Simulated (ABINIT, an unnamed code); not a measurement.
# A GW run on CsI (Pm-3m) in ABINIT, with inputs changed

A base run on CsI (Pm-3m), then changed inputs.

Calculated with ABINIT 10.8.3; PBE and many-body steps on it, plane waves.

### 1. Starting point

It takes space group Pm-3m (No. 221, cubic). The conventional cell has a = 4.567 Å, b = 4.567 Å, c = 4.567 Å, α = 90.00°, β = 90.00°, γ = 90.00°. Cs has 8 I at 3.95 Å nearest. Nearest to I lie 8 Cs at 3.95 Å. Farther neighbours and most contacts between anions are not listed.

The cell and positions come from the Crystallography Open Database and are kept as given unless a step says otherwise. Spin-orbit coupling is left out unless a step names it.

### 2. Screening, 4×4×4 mesh, 219 bands, screening to 212.2 eV

This step: ABINIT 10.8.3; RPA screening on PBE, plane waves, norm-conserving pseudopotentials.

The RPA dielectric matrix is built and inverted for each q.

The input, run.abi:

```
acell 3*1.0 Angstrom
rprim 
  4.566700000000 0.000000000000 0.000000000000
  0.000000000000 4.566700000000 0.000000000000
  0.000000000000 0.000000000000 4.566700000000
ntypat 2
znucl 55 53
natom 2
typat 1 2
xred 
  0.000000000000 0.000000000000 0.000000000000
  0.500000000000 0.500000000000 0.500000000000
pp_dirpath "pseudos"
pseudos "Cs.upf, I.upf"
ecut 31
ngkpt 4 4 4
nshiftk 1
shiftk 0 0 0
kptopt 1
chksymbreak 0
istwfk *1
occopt 1
irdwfk 1
optdriver 3
nband 219
ecuteps 7.8
inclvkb 2
awtr 1
symchi 1
indata_prefix "in"
outdata_prefix "out"
tmpdata_prefix "tmp"
```

On the command line:

```sh
OMP_NUM_THREADS=1 mpirun -n 4 abinit run.abi > log
```

Log:

```text
.Version 10.8.3 of ABINIT. v10.8.2 released Aug 2026.

 Symmetries : space group Pm -3 m (#221); Bravais cP (primitive cubic)
[... echo of the input left out ...]
== DATASET  1 ==================================================================
-   mpi_nproc: 4, omp_nthreads: 1 (-1 if OMP is not activated)

--- !DatasetInfo
iteration_state: {dtset: 1, }
dimensions: {natom: 2, nkpt: 10, mband: 219, nsppol: 1, nspinor: 1, nspden: 1, mpw: 5400, }
cutoff_energies: {ecut:  31.0, pawecutdg:  -1.0, }
electrons: {nelect:   1.60000000E+01, charge:   0.00000000E+00, occopt:   1.00000000E+00, tsmear:   1.00000000E-02, }

 SCREENING: Calculation of the susceptibility and dielectric matrices

 Based on a program developped by R.W. Godby, V. Olevano, G. Onida, and L. Reining.
 Incorporated in ABINIT by V. Olevano, G.-M. Rignanese, and M. Torrent.
.Using double precision arithmetic ; gwpc =  8

[... cell and pseudopotentials left out ...]
--------------------------------------------------------------------------------

 ==== K-mesh for the wavefunctions ====
 Number of points in the irreducible wedge :    10
[... list of points left out ...]
 Together with 48 symmetry operations and time-reversal symmetry
 yields    64 points in the full Brillouin Zone.

 ==== Q-mesh for the screening function ====
 Number of points in the irreducible wedge :    10
[... list of points left out ...]
 Together with 48 symmetry operations and time-reversal symmetry
 yields    64 points in the full Brillouin Zone.

 setmesh: FFT mesh size selected  =    36x   36x   36
          total number of points  =        46656

 vcoul_init : cutoff-mode = AUXILIARY_FUNCTION
 q-points for optical limit:   1
     1)      0.000010    0.000020    0.000030

- screening: taking advantage of time-reversal symmetry
- Maximum band index for partially occupied states nbvw = 8
- Remaining bands to be divided among processors   nbcw = 211
- Number of bands treated by each node ~52

 Number of electrons calculated from density =   16.0000; Expected =   16.0000
 average of density, n =  0.024895
 r_s =    2.1245
 omega_plasma =   15.2200 [eV]

 calculating chi0 at frequencies [eV] :
  1    0.000000E+00    0.000000E+00
  2    0.000000E+00    1.521996E+01

--------------------------------------------------------------------------------
  q-point number  1        q = ( 0.000000, 0.000000, 0.000000) [r.l.u.]
--------------------------------------------------------------------------------
[... chi0 elements left out ...]
 For q-point:  0.000010 0.000020 0.000030
  dielectric constant =   3.1232
  dielectric constant without local fields =   3.8027

  Average fulfillment of the sum rule on Im[epsilon] for q-point    1 :     98.23  [%]
[... wings left out ...]
  q-point number  2        q = ( 0.250000, 0.000000, 0.000000) [r.l.u.]
--------------------------------------------------------------------------------
[... chi0 elements left out ...]
  Average fulfillment of the sum rule on Im[epsilon] for q-point    2 :    106.32  [%]

 [... 8 further q-points ...]
```

Run time: 4 min. Hardware: 4 MPI ranks of Arm Neoverse V1, shared host; peak memory 2.5 GiB.

Numbers from this step:

```yaml
eps_infinity_with_local_fields_on_this_mesh_along_the_program_s_q_direction: 3.123
the_same_without_local_fields: 3.803
plasma_frequency: 15.22 eV
plane_waves_in_the_screening_matrix: 691
```

Local fields lower ε∞ by 18 %.

### 3. Base

The self-energy is evaluated for the states that the input lists, and the levels follow from it, in one-shot runs by the linearised quasiparticle equation.

This step: G0W0 on PBE, plane waves, norm-conserving pseudopotentials.

Changes to run.abi since step 2:

```diff
@@ -23,8 +23,17 @@
 irdwfk 1
-optdriver 3
+optdriver 4
 nband 219
+gwcalctyp 0
+ecutsigx 31
+symsigma 1
+nkptgw 2
+kptgw 
+  0.5000000000 0.5000000000 0.0000000000
+  0.0000000000 0.0000000000 0.0000000000
+bdgw 
+  6 10
+  6 11
 ecuteps 7.8
-inclvkb 2
-awtr 1
-symchi 1
+irdscr 1
+ppmodel 1
 indata_prefix "in"
```

Log:

```text
.Version 10.8.3 of ABINIT. v10.8.2 released Aug 2026.

 Symmetries : space group Pm -3 m (#221); Bravais cP (primitive cubic)
[... echo of the input left out ...]
== DATASET  1 ==================================================================
-   mpi_nproc: 4, omp_nthreads: 1 (-1 if OMP is not activated)

--- !DatasetInfo
iteration_state: {dtset: 1, }
dimensions: {natom: 2, nkpt: 10, mband: 219, nsppol: 1, nspinor: 1, nspden: 1, mpw: 5400, }
cutoff_energies: {ecut:  31.0, pawecutdg:  -1.0, }
electrons: {nelect:   1.60000000E+01, charge:   0.00000000E+00, occopt:   1.00000000E+00, tsmear:   1.00000000E-02, }

 SIGMA: Calculation of the GW corrections

 Based on a program developped by R.W. Godby, V. Olevano, G. Onida, and L. Reining.
 Incorporated in ABINIT by V. Olevano, G.-M. Rignanese, and M. Torrent.
.Using double precision arithmetic ; gwpc =  8

[... cell and pseudopotentials left out ...]
--------------------------------------------------------------------------------

 ==== K-mesh for the wavefunctions ====
 Number of points in the irreducible wedge :    10
[... list of points left out ...]
 Together with 48 symmetry operations and time-reversal symmetry
 yields    64 points in the full Brillouin Zone.

 ==== Q-mesh for screening function ====
 Number of points in the irreducible wedge :    10
[... list of points left out ...]
 Together with 48 symmetry operations and time-reversal symmetry
 yields    64 points in the full Brillouin Zone.

 vcoul_init : cutoff-mode = AUXILIARY_FUNCTION
 q-points for optical limit:   1
     1)      0.000010    0.000020    0.000030
 setmesh: FFT mesh size selected  =    45x   45x   45
          total number of points  =        91125

 Number of electrons calculated from density =   16.0000; Expected =   16.0000
 average of density, n =  0.024895
 r_s =    2.1245
 omega_plasma =   15.2200 [eV]

 === KS Band Gaps ===
  >>>> For spin  1
   Minimum direct gap =   3.9685 [eV], located at k-point      :   0.0000  0.0000  0.0000
   Fundamental gap    =   3.8826 [eV], Top of valence bands at :   0.5000  0.5000  0.0000
                                       Bottom of conduction at :   0.0000  0.0000  0.0000
 SIGMA fundamental parameters:
 PLASMON POLE MODEL  1
 number of plane-waves for SigmaX                 5257
 number of plane-waves for SigmaC and W            691
 number of plane-waves for wavefunctions          5257
 number of bands                                   219
 number of independent spin polarizations            1
 number of spinorial components                      1
 number of k-points in IBZ                          10
 number of q-points in IBZ                          10
 number of symmetry operations                      48
 number of k-points in BZ                           64
 number of q-points in BZ                           64
 number of frequencies for dSigma/dE                 9
 frequency step for dSigma/dE [eV]                0.25
 number of omega for Sigma on real axis              0
 max omega for Sigma on real axis  [eV]           0.00
 zcut for avoiding poles [eV]                     0.10

 EPSILON^-1 parameters (SCR file):
 dimension of the eps^-1 matrix on file            691
 dimension of the eps^-1 matrix used               691
 number of plane-waves for wavefunctions          5257
 number of bands                                   219
 number of q-points in IBZ                          10
 number of frequencies                               2
 number of real frequencies                          1
 number of imag frequencies                          1

 matrix elements of self-energy operator (all in [eV])

 Perturbative Calculation

--- !SelfEnergy_ee
iteration_state: {dtset: 1, }
kpoint     : [   0.500,    0.500,    0.000, ]
spin       : 1
KS_gap     :    4.255
QP_gap     :    6.080
Delta_QP_KS:    1.825
data: !SigmaeeData |
     Band     E0 <VxcDFT>   SigX SigC(E0)      Z dSigC/dE  Sig(E)    E-E0       E
        6   0.521 -10.693 -14.016   1.471   0.796  -0.256 -12.167  -1.475  -0.954
        7   0.521 -10.693 -14.016   1.471   0.796  -0.256 -12.167  -1.475  -0.954
        8   1.377 -11.175 -14.175   1.299   0.800  -0.249 -12.536  -1.361   0.016
        9   5.632  -6.875  -3.183  -3.141   0.841  -0.189  -6.411   0.464   6.095
       10   6.310  -7.494  -3.617  -3.178   0.838  -0.193  -6.909   0.586   6.896

--- !SelfEnergy_ee
iteration_state: {dtset: 1, }
kpoint     : [   0.000,    0.000,    0.000, ]
spin       : 1
KS_gap     :    3.968
QP_gap     :    5.769
Delta_QP_KS:    1.801
data: !SigmaeeData |
     Band     E0 <VxcDFT>   SigX SigC(E0)      Z dSigC/dE  Sig(E)    E-E0       E
        6   1.291 -11.162 -14.184   1.307   0.801  -0.249 -12.535  -1.373  -0.083
        7   1.291 -11.162 -14.184   1.307   0.801  -0.249 -12.535  -1.373  -0.083
        8   1.291 -11.162 -14.184   1.307   0.801  -0.249 -12.535  -1.373  -0.083
        9   5.259  -6.867  -3.168  -3.193   0.844  -0.185  -6.440   0.427   5.687
       10   5.570  -6.929  -3.251  -3.095   0.840  -0.191  -6.439   0.490   6.060
       11   5.570  -6.929  -3.251  -3.095   0.840  -0.191  -6.439   0.490   6.060

== END DATASET(S) ==============================================================
================================================================================

 -outvars: echo values of variables after computation  --------
           etotal      0.0000000000E+00
            nband         219
             nkpt          10
          spgroup         221
 [... the other variables as echoed above ...]

 Calculation completed.
```

It took 3 min on 4 MPI ranks; peak memory 3.4 GiB.

Numbers from this step:

```
G0W0 gap on the points computed              : 5.671 eV
starting gap on the mesh                     : 3.883 eV
k of the valence top                         : 0.5, 0.5, 0
k of the conduction bottom                   : 0, 0, 0
Z at the valence top                         : 0.8
Z at the conduction bottom                   : 0.844
least direct G0W0 gap on the computed points : 5.770 eV
```

The gap on the mesh goes from 3.88 eV to 5.67 eV, a correction of +1.79 eV.

### 4. Exchange cutoff

Changes to run.abi since step 3:

```diff
@@ -26,3 +26,3 @@
 gwcalctyp 0
-ecutsigx 31
+ecutsigx 4.6
 symsigma 1
```

Log:

```text
.Version 10.8.3 of ABINIT. v10.8.2 released Aug 2026.

 Symmetries : space group Pm -3 m (#221); Bravais cP (primitive cubic)
[... echo of the input left out ...]
== DATASET  1 ==================================================================
-   mpi_nproc: 4, omp_nthreads: 1 (-1 if OMP is not activated)

--- !DatasetInfo
iteration_state: {dtset: 1, }
dimensions: {natom: 2, nkpt: 10, mband: 219, nsppol: 1, nspinor: 1, nspden: 1, mpw: 5400, }
cutoff_energies: {ecut:  31.0, pawecutdg:  -1.0, }
electrons: {nelect:   1.60000000E+01, charge:   0.00000000E+00, occopt:   1.00000000E+00, tsmear:   1.00000000E-02, }

 SIGMA: Calculation of the GW corrections

 Based on a program developped by R.W. Godby, V. Olevano, G. Onida, and L. Reining.
 Incorporated in ABINIT by V. Olevano, G.-M. Rignanese, and M. Torrent.
.Using double precision arithmetic ; gwpc =  8

[... cell and pseudopotentials left out ...]
--------------------------------------------------------------------------------

 ==== K-mesh for the wavefunctions ====
 Number of points in the irreducible wedge :    10
[... list of points left out ...]
 Together with 48 symmetry operations and time-reversal symmetry
 yields    64 points in the full Brillouin Zone.

 ==== Q-mesh for screening function ====
 Number of points in the irreducible wedge :    10
[... list of points left out ...]
 Together with 48 symmetry operations and time-reversal symmetry
 yields    64 points in the full Brillouin Zone.

 vcoul_init : cutoff-mode = AUXILIARY_FUNCTION
 q-points for optical limit:   1
     1)      0.000010    0.000020    0.000030
 setmesh: FFT mesh size selected  =    30x   30x   30
          total number of points  =        27000

 Number of electrons calculated from density =   16.0000; Expected =   16.0000
[...]
number of omega for Sigma on real axis              0
 max omega for Sigma on real axis  [eV]           0.00
 zcut for avoiding poles [eV]                     0.10

 EPSILON^-1 parameters (SCR file):
 dimension of the eps^-1 matrix on file            691
 dimension of the eps^-1 matrix used               305
 number of plane-waves for wavefunctions          5257
 number of bands                                   219
 number of q-points in IBZ                          10
 number of frequencies                               2
 number of real frequencies                          1
 number of imag frequencies                          1

 matrix elements of self-energy operator (all in [eV])

 Perturbative Calculation

--- !SelfEnergy_ee
iteration_state: {dtset: 1, }
kpoint     : [   0.500,    0.500,    0.000, ]
spin       : 1
KS_gap     :    4.255
QP_gap     :    6.065
Delta_QP_KS:    1.810
data: !SigmaeeData |
     Band     E0 <VxcDFT>   SigX SigC(E0)      Z dSigC/dE  Sig(E)    E-E0       E
        6   0.521 -10.693 -14.002   1.504   0.797  -0.255 -12.131  -1.438  -0.917
        7   0.521 -10.693 -14.002   1.504   0.797  -0.255 -12.131  -1.438  -0.917
        8   1.377 -11.175 -14.164   1.331   0.801  -0.249 -12.503  -1.328   0.049
[...]
--- !SelfEnergy_ee
iteration_state: {dtset: 1, }
kpoint     : [   0.000,    0.000,    0.000, ]
spin       : 1
KS_gap     :    3.968
QP_gap     :    5.767
Delta_QP_KS:    1.798
data: !SigmaeeData |
     Band     E0 <VxcDFT>   SigX SigC(E0)      Z dSigC/dE  Sig(E)    E-E0       E
[...]
10   5.570  -6.929  -3.242  -3.092   0.840  -0.191  -6.429   0.500   6.070
       11   5.570  -6.929  -3.242  -3.092   0.840  -0.191  -6.429   0.500   6.070

== END DATASET(S) ==============================================================
================================================================================

 -outvars: echo values of variables after computation  --------
           etotal      0.0000000000E+00
            nband         219
             nkpt          10
          spgroup         221
 [... the other variables as echoed above ...]

 Calculation completed.
```

Elapsed: 40 s, on 4 MPI ranks; peak memory 1.7 GiB.

Numbers from this step:

```
G0W0 gap on the points computed              : 5.671 eV
starting gap on the mesh                     : 3.883 eV
k of the valence top                         : 0.5, 0.5, 0
k of the conduction bottom                   : 0, 0, 0
Z at the valence top                         : 0.801
Z at the conduction bottom                   : 0.844
least direct G0W0 gap on the computed points : 5.766 eV
```

### 5. A keyword of another program

Changes to run.abi since step 4:

```diff
@@ -26,3 +26,3 @@
 gwcalctyp 0
-ecutsigx 4.6
+ecutsigx 31
 symsigma 1
@@ -38,2 +38,3 @@
 ppmodel 1
+nomega 100
 indata_prefix "in"
```

Log:

```text
.Version 10.8.3 of ABINIT. v10.8.2 released Aug 2026.

 Symmetries : space group Pm -3 m (#221); Bravais cP (primitive cubic)
================================================================================
 Values of the parameters that define the memory need of the present run
     intxc =       0    ionmov =       0      iscf =       7    lmnmax =       8
     lnmax =       8     mgfft =      45  mpssoang =       4    mqgrid =    3001
     natom =       2  nloc_mem =       1    nspden =       1   nspinor =       1
    nsppol =       1      nsym =      48    n1xccc =    2501    ntypat =       2
    occopt =       1   xclevel =       2
-    mband =         219        mffmem =           1         mkmem =           3
       mpw =        5400          nfft =       91125          nkpt =          10
================================================================================
  Rough estimation (10% accuracy) of disk space for files :
================================================================================

--------------------------------------------------------------------------------
------------- Echo of variables that govern the present computation ------------
--------------------------------------------------------------------------------
 -outvars: echo values of preprocessed input variables --------
            acell      1.8897261259E+00  1.8897261259E+00  1.8897261259E+00 Bohr

             bdgw           6      10       6      11
      chksymbreak           0
             ecut      3.10000000E+01 Hartree
          ecuteps      7.80000000E+00 Hartree
         ecutsigx      3.10000000E+01 Hartree
          ecutwfn      3.10000000E+01 Hartree
-          fftalg         312
           irdscr           1
           irdwfk           1

[...]
npweps         691
          npwsigx        5257
           npwwfn        5257
             nsym          48
           ntypat           2
              occ      2.000000  2.000000  2.000000  2.000000  2.000000  2.000000
                       2.000000  2.000000  0.000000  0.000000  0.000000  0.000000
                       0.000000  0.000000  0.000000  0.000000  0.000000  0.000000
                       0.000000  0.000000  0.000000  0.000000  0.000000  0.000000
[...]
0.000000  0.000000  0.000000  0.000000  0.000000  0.000000
   [... 26 further rows ...]
                       0.000000  0.000000  0.000000  0.000000  0.000000  0.000000
[...]
optdriver           4
            rprim      4.5667000000E+00  0.0000000000E+00  0.0000000000E+00
[...]
0.0000000000E+00  0.0000000000E+00  4.5667000000E+00
          spgroup         221

             xred      0.0000000000E+00  0.0000000000E+00  0.0000000000E+00
                       5.0000000000E-01  5.0000000000E-01  5.0000000000E-01
            znucl       55.00000   53.00000

================================================================================

 chkinp: Checking input parameters for consistency.

--- !ERROR
message: |
    Found token: `NOMEGA` in the input file.
    This name is not one of the registered input variable names (see
    Action: check your input file. Perhaps you mistyped the input variable,
    or specified "img", although this was not permitted for this input variable.

--- !ERROR
message: |
    Found token: `NOMEGA` in the input file.
    This name is not one of the registered input variable names (see
    Action: check your input file. Perhaps you mistyped the input variable,
    or specified "img", although this was not permitted for this input variable.

--- from the log ---
Found token: `NOMEGA` in the input file.
    This name is not one of the registered input variable names (see
    Action: check your input file. Perhaps you mistyped the input variable,
    or specified "img", although this was not permitted for this input variable.
```

The job ended after 0.72 s (4 MPI ranks; peak memory 0.05 GiB).

The run stopped with an error after 0.72 s.

The program's words: Found token: `NOMEGA` in the input file. This name is not one of the registered input variable names (see Action: check your input file. Perhaps you mistyped the input variable, or specified "img", although this was not permitted for this input variable.

The fault put into this input: a keyword of another program.

### 6. Side by side

Times are wall times on 4 MPI ranks of Arm Neoverse V1, shared host, good to a factor of about two. A run's time includes the screening step that it read.

```tsv
run	mesh	bands	screening cutoff (eV)	DFT gap (eV)	gap on the mesh (eV)	direct (eV)	ε∞ used	time
base	4×4×4	219	212.2	3.883	5.671	5.770	3.12	7.1 min
exchange cutoff	4×4×4	219	212.2	3.883	5.671	5.766	3.12	4.7 min
```

### 7. Summary of results

* base: 5.671 eV
* exchange cutoff: 5.671 eV
* known limits: not at the basis limit; no spin-orbit coupling

Exchange cutoff: no change against base (keys changed: ecutsigx). Bands and cutoff are finite, so the gap is not at the basis limit. The miss can reach some tenths of an eV and take either sign; the mesh is an error of its own. In the G0W0 runs levels were corrected at 2 k points alone, so a gap called «on the mesh» is the least over those, and an edge elsewhere would be missed. The many-body steps are scalar-relativistic: spin-orbit coupling is not in them.

[Paths, hosts, dates, memory and timing lines, banners, echoed tables and standing remarks are left out of the program output.]

[Logs are printed without paths, hosts, clocks, repeated set-up lines and the standing remarks that a program may print on its own settings, such as how far it seeks lower states.]

[Runs of the session that timed out or met a known fault of the program may be left out.]

[Hosts, paths, dates, database ids (printed as entryN), source tags and the programs' standing remarks are cut or masked in the printed files.]

[G0W0 gaps are taken among the corrected bands and points alone; a level outside them can change the order at an edge.]

[Where the unnamed code stands beside ABINIT at settings called matched, ABINIT's density can come from a denser mesh and the files from another edition; pairs whose starting gaps differed by over 0.03 eV were left out, so agreement reads better than it is.]
